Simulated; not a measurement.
## Bands, cutoff and cost in G0W0 for NaNbO3 (R-3)

How do accuracy and time trade against each other in G0W0 on NaNbO3 (R-3)?

Program: an electronic-structure code. Level of theory: G0W0 on LDA, plane waves, PAW. Results are calculated unless marked as measured.

Report form: the programs' logs are mostly left out.

## (1) The starting structure

The structure is trigonal, space group R-3 (No. 148). Conventional cell: a = 5.335 Å, b = 5.335 Å, c = 15.611 Å, α = 90.00°, β = 90.00°, γ = 120.00°. Nearest to Na lie 6 O at 2.37 to 2.46 Å. Nearest to Nb lie 6 O at 1.89 to 2.11 Å. Nearest to O lie 2 Nb at 1.89 to 2.11 Å and 2 Na at 2.37 to 2.46 Å. Farther neighbours and most contacts between anions are not listed.

As a file:

```cif
data_structure
_symmetry_space_group_name_H-M 'R-3:H'
_symmetry_Int_Tables_number 148
_cell_length_a 5.3350
_cell_length_b 5.3350
_cell_length_c 15.6110
_cell_angle_alpha 90.000
_cell_angle_beta 90.000
_cell_angle_gamma 120.000
_cell_volume 384.80
loop_
_atom_site_label
_atom_site_type_symbol
_atom_site_symmetry_multiplicity
_atom_site_Wyckoff_symbol
_atom_site_fract_x
_atom_site_fract_y
_atom_site_fract_z
_atom_site_occupancy
Na1 Na 6 c 0.33333 0.66667 0.30842 1
Nb1 Nb 6 c 0.66667 0.33333 0.18376 1
O1 O 18 f 0.93349 0.27842 0.09520 1
```

Geometry: measured cell, ions relaxed with LDA. The runs that relaxed it are not among those shown. The default PAW set here is soft_2. Its files were made with PBE.

## (2) 115 empty bands, screening to 54 eV

G0W0 replaces the xc potential by the self-energy, built once from these orbitals. Only a window of levels is corrected, while the sums run over the empty bands that the input names.

The input, input.yaml:

```yaml
crystal:
  lattice:
    - [2.6675, 1.5400818431, 5.2036666667]
    - [-2.6675, 1.5400818431, 5.2036666667]
    - [0.0, -3.0801636861, 5.2036666667]
  atoms:
    - { symbol: Na, position: [0.3582440726, 0.3582440726, 0.3582440726] }
    - { symbol: Na, position: [0.6417559274, 0.6417559274, 0.6417559274] }
    - { symbol: Nb, position: [0.149572231, 0.149572231, 0.149572231] }
    - { symbol: Nb, position: [0.850427769, 0.850427769, 0.850427769] }
    - { symbol: O, position: [0.5598637174, 0.9713129731, 0.1832226027] }
    - { symbol: O, position: [0.1832226027, 0.5598637174, 0.9713129731] }
    - { symbol: O, position: [0.9713129731, 0.1832226027, 0.5598637174] }
    - { symbol: O, position: [0.4401362826, 0.0286870269, 0.8167773973] }
    - { symbol: O, position: [0.8167773973, 0.4401362826, 0.0286870269] }
    - { symbol: O, position: [0.0286870269, 0.8167773973, 0.4401362826] }
kpoints:
  mp_grid: { grid: [4, 4, 4] }
hamiltonian:
  xc: lda
scf:
  occupations: { method: fixed }
gw:
  n_empty_bands: 115
  ecut_chi: 54
  qp_bands: [v3, c3]
  qp_kpoints: band_edges
  screening: { model: contour_deformation }
```

Command:

```
> dft run input.yaml --threads 3 --pin off --max-ram 92160MiB --backend cuda --events-out ev --progress --plain --runs-dir out --devices 1 --max-vram 13GiB
```

The job ended after 11 s (1 × NVIDIA H100 80GB HBM3 (shared by 6 runs) with 3 threads of AMD EPYC 7R13 (Zen 3), shared host; peak memory 1.2 GiB).

Numbers from this step:

| Quantity | Value |
| --- | --- |
| bands summed | 155 |
| RPA ε∞ on this mesh (eigenvalues) | 2.840, 4.467, 4.467 |
| plane waves in the screening matrix | 121 |
| q-points in the mesh | 64 |
| G0W0 gap on the mesh | 6.219 eV |
| k of the valence top | 0, -0.5, -0.5 |
| k of the conduction bottom | 0, -0.5, -0.5 |
| starting gap on the mesh | 4.129 eV |
| Z at the valence top | 0.7496 |
| Z at the conduction bottom | 0.7872 |
| least direct G0W0 gap on the computed points | 6.219 eV |

The gap on the mesh goes from 4.13 eV to 6.22 eV, a correction of +2.09 eV. Between the two edge states, bare exchange in place of the xc potential would open the gap by 11.25 eV, and correlation takes back 9.16 eV.

## (3) 326 empty bands, screening to 108 eV

Bands and screening cutoff are moved together, since each hides the error of the other.

input.yaml: that of step 2 with these lines changed.

```diff
@@ -23,4 +23,4 @@
 gw:
-  n_empty_bands: 115
-  ecut_chi: 54
+  n_empty_bands: 326
+  ecut_chi: 108
   qp_bands: [v3, c3]
```

Run time: 30 s. Hardware: 1 × NVIDIA H100 80GB HBM3 (shared by 6 runs) with 3 threads; peak memory 1.5 GiB; 52 s of CPU time.

This step gave:

```
bands summed                                 : 366
RPA ε∞ on this mesh (eigenvalues)            : 2.843, 4.427, 4.427
plane waves in the screening matrix          : 327
q-points in the mesh                         : 64
G0W0 gap on the mesh                         : 6.094 eV
k of the valence top                         : 0, -0.5, -0.5
k of the conduction bottom                   : 0, -0.5, -0.5
starting gap on the mesh                     : 4.129 eV
Z at the valence top                         : 0.7423
Z at the conduction bottom                   : 0.7810
least direct G0W0 gap on the computed points : 6.094 eV
```

Against the run with 4×4×4 mesh, 115 empty bands, screening to 54 eV, the gap moves by −0.12 eV.

## (4) 703 empty bands, screening to 180 eV

input.yaml: that of step 3 with these lines changed.

```diff
@@ -23,4 +23,4 @@
 gw:
-  n_empty_bands: 326
-  ecut_chi: 108
+  n_empty_bands: 703
+  ecut_chi: 180.0
   qp_bands: [v3, c3]
```

The job ended after 54 s (1 × NVIDIA H100 80GB HBM3 (shared by 6 runs) with 3 threads; peak memory 2.5 GiB).

This step gave:

- bands summed: 743
- RPA ε∞ on this mesh (eigenvalues): 2.832, 4.402, 4.402
- plane waves in the screening matrix: 713
- G0W0 gap on the mesh: 6.145 eV
- k of the valence top: 0, -0.5, -0.5
- k of the conduction bottom: 0, -0.5, -0.5
- starting gap on the mesh: 4.129 eV
- least direct G0W0 gap on the computed points: 6.145 eV

Against the run with 4×4×4 mesh, 326 empty bands, screening to 108 eV, the gap moves by +0.05 eV.

## (5) Changing the k mesh: 2×2×2 mesh, 326 empty bands, screening to 108 eV

A second mesh at equal bands and cutoff isolates the sampling error. Bands and cutoff differ from the step before, so it is read against an earlier run that matches them.

input.yaml: that of step 4 with these lines changed.

```diff
@@ -17,3 +17,3 @@
 kpoints:
-  mp_grid: { grid: [4, 4, 4] }
+  mp_grid: { grid: [2, 2, 2] }
 hamiltonian:
@@ -23,4 +23,4 @@
 gw:
-  n_empty_bands: 703
-  ecut_chi: 180.0
+  n_empty_bands: 326
+  ecut_chi: 108
   qp_bands: [v3, c3]
```

The job ended after 7 s (1 × NVIDIA H100 80GB HBM3 (shared by 6 runs) with 3 threads; peak memory 1.2 GiB).

Numbers from this step:

- bands summed: 366
- RPA ε∞ on this mesh (eigenvalues): 2.881, 4.563, 4.563
- plane waves in the screening matrix: 327
- G0W0 gap on the mesh: 6.135 eV
- k of the valence top: 0, -0.5, -0.5
- k of the conduction bottom: 0, -0.5, -0.5
- starting gap on the mesh: 4.123 eV
- least direct G0W0 gap on the computed points: 6.135 eV

Against the run with 4×4×4 mesh, 326 empty bands, screening to 108 eV, the gap moves by +0.04 eV.

## (6) Changing the frequency model: 4×4×4 mesh, 703 empty bands, screening to 180 eV, plasmon pole

A plasmon pole stands in for the full frequency dependence of the screening; this run shows what that costs in accuracy. Bands and cutoff differ from the step before, so it is read against an earlier run that matches them.

input.yaml: that of step 5 with these lines changed.

```diff
@@ -17,3 +17,3 @@
 kpoints:
-  mp_grid: { grid: [2, 2, 2] }
+  mp_grid: { grid: [4, 4, 4] }
 hamiltonian:
@@ -23,6 +23,6 @@
 gw:
-  n_empty_bands: 326
-  ecut_chi: 108
+  n_empty_bands: 703
+  ecut_chi: 180.0
   qp_bands: [v3, c3]
   qp_kpoints: band_edges
-  screening: { model: contour_deformation }
+  screening: { model: godby_needs }
```

The job ended after 2.6 min (1 × NVIDIA H100 80GB HBM3 (shared by 6 runs) with 3 threads; peak memory 5.7 GiB).

Numbers from this step:

```
bands summed                                 : 743
plasmon-pole fit frequency                   : 29.33 eV
RPA ε∞ on this mesh (eigenvalues)            : 2.832, 4.402, 4.402
plane waves in the screening matrix          : 713
G0W0 gap on the mesh                         : 6.209 eV
k of the valence top                         : 0, -0.5, -0.5
k of the conduction bottom                   : 0, -0.5, -0.5
starting gap on the mesh                     : 4.129 eV
least direct G0W0 gap on the computed points : 6.209 eV
```

Against the run with 4×4×4 mesh, 703 empty bands, screening to 180 eV, the gap moves by +0.06 eV.

## (7) Changing the files and raising the bands: 4×4×4 mesh, 1042 empty bands, screening to 234 eV, hard PAW files

Other atomic data (hard PAW) test the pseudisation: the cutoff goes from 420 to 930 eV, with the same valence electrons. Bands and screening cutoff change too, so the step is no clean test of the files.

input.yaml: that of step 6 with these lines changed.

```diff
@@ -20,2 +20,3 @@
   xc: lda
+  pseudopotentials: { kind: paw, source: dft }
 scf:
@@ -23,6 +24,6 @@
 gw:
-  n_empty_bands: 703
-  ecut_chi: 180.0
+  n_empty_bands: 1042
+  ecut_chi: 234.0
   qp_bands: [v3, c3]
   qp_kpoints: band_edges
-  screening: { model: godby_needs }
+  screening: { model: contour_deformation }
```

The job ended after 5.9 min (1 × NVIDIA H100 80GB HBM3 (shared by 6 runs) with 3 threads; peak memory 5.6 GiB; 11 min of CPU time).

This step gave:

```
bands summed                                 : 1082
RPA ε∞ on this mesh (eigenvalues)            : 2.837, 4.399, 4.399
plane waves in the screening matrix          : 1051
G0W0 gap on the mesh                         : 6.174 eV
k of the valence top                         : 0, -0.5, -0.5
k of the conduction bottom                   : 0, -0.5, -0.5
starting gap on the mesh                     : 4.130 eV
least direct G0W0 gap on the computed points : 6.174 eV
```

Against the run with 4×4×4 mesh, 703 empty bands, screening to 180 eV, the gap moves by +0.03 eV.

## (8) Side by side

Times are wall times on 1 × NVIDIA H100 80GB HBM3 (shared by 6 runs) with 3 threads of AMD EPYC 7R13 (Zen 3), shared host, good to a factor of about two.

```csv
mesh,files,frequency,bands summed,cutoff (eV),start (eV),G0W0 (eV),time,host memory (GiB)
4×4×4,default PAW,contour deformation,155,54,4.129,6.219,11 s,1.2
4×4×4,default PAW,contour deformation,366,108,4.129,6.094,30 s,1.5
4×4×4,default PAW,contour deformation,743,180,4.129,6.145,54 s,2.5
2×2×2,default PAW,contour deformation,366,108,4.123,6.135,7 s,1.2
4×4×4,default PAW,plasmon pole,743,180,4.129,6.209,2.6 min,5.7
4×4×4,hard PAW,contour deformation,1082,234,4.130,6.174,5.9 min,5.6
```

How the two edges are built up, in eV (the quasiparticle level is the starting level plus Σx plus Σc less Vxc):

```csv
run,edge,start,Σx,Σc,Vxc,Z,QP
155 bands,valence top,5.52,-25.83,4.69,-20.98,0.75,5.35
155 bands,conduction bottom,9.65,-13.66,-4.48,-20.06,0.79,11.57
366 bands,valence top,5.52,-25.83,4.42,-20.98,0.74,5.08
366 bands,conduction bottom,9.65,-13.66,-4.87,-20.06,0.78,11.17
743 bands,valence top,5.52,-25.83,4.17,-20.98,0.74,4.83
743 bands,conduction bottom,9.65,-13.66,-5.07,-20.06,0.78,10.98
```

## (9) What came out

- 155 bands, 54 eV: 6.219 eV
- 366 bands, 108 eV: 6.094 eV
- 743 bands, 180 eV: 6.145 eV
- mesh and start: 4×4×4, LDA

From 155 to 743 bands the gap moves by −0.07 eV while the time grows 4.7-fold. Σc changes by −0.52 eV at the valence top and −0.59 eV at the conduction bottom, so the levels themselves move more than the gap between them. The gap turns back along the series, so no limit is drawn from it. On the 2×2×2 mesh in place of 4×4×4 the gap differs by +0.04 eV, of which −0.01 eV is already in the start. The plasmon-pole model gives +0.06 eV against contour deformation, 3 % of the correction, and saved no time in this program. With hard PAW files and 1082 bands the gap is 6.17 eV. The many-body steps are scalar-relativistic: spin-orbit coupling is not in them.

[Paths, hosts, dates, memory and timing lines, banners, echoed tables and standing remarks are left out of the program output.]

[Logs are printed without paths, hosts, clocks, repeated set-up lines and the standing remarks that a program may print on its own settings, such as how far it seeks lower states.]

[Runs of the session that timed out or met a known fault of the program may be left out.]

[Cells called generated may have been cut or substituted from an entry of the Crystallography Open Database or the Materials Project.]

[Hosts, paths, dates, database ids (printed as entryN), source tags and the programs' standing remarks are cut or masked in the printed files.]
